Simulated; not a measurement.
# Direct or indirect: AlP (F-43m)

Space group F-43m (No. 216). a = 5.451 Å, b = 5.451 Å, c = 5.451 Å, α = 90.00°, β = 90.00°, γ = 90.00°
| atom | site | symmetry | x | y | z |
| --- | --- | --- | --- | --- | --- |
| P | 4c | -43m | 0.2500 | 0.2500 | 0.2500 |
| Al | 4a | -43m | 0.0000 | 0.0000 | 0.0000 |

Method: PBE, independent particles, without spin-orbit coupling, line width 0.15 eV (Gaussian). The band structure gives a fundamental gap of 1.57 eV. The spectrum of vertical transitions near the edge:

```tsv
E (eV)	Im ε, E ∥ xyz
1.08	0.00
1.26	0.00
1.44	0.00
1.62	0.00
1.80	0.00
1.98	0.00
2.16	0.00
2.34	0.00
2.52	0.00
2.70	0.00
2.88	0.00
3.06	0.00
3.24	0.04
3.42	0.42
3.60	3.03
3.78	9.51
3.96	15.64
4.14	21.55
4.32	29.83
4.50	37.56
```

Q: Is the gap direct or indirect, and about where do vertical transitions set in?

A: Indirect, by the band path, whose least direct gap is 3.35 eV. The curves fit this: they stay near zero above 1.57 eV and rise only from about 3.3 eV, though a forbidden direct transition would look alike. Lines are broadened by 0.15 eV, which spreads the edge, and phonons, which would give weak absorption from the fundamental gap up, are left out.

Run times and hardware (PBE, AlP, 2 atoms, k-mesh 7×7×7, cutoff 420 eV), all on 4 threads of Arm Neoverse V1, shared host:

| run | dense mesh | wall time |
| --- | --- | --- |
| SCF and bands | – | 1.3 s |
| SCF and optical response | 12×12×12 | 4.9 s |

[Logs are printed without paths, hosts, clocks, repeated set-up lines and the standing remarks that a program may print on its own settings, such as how far it seeks lower states.]
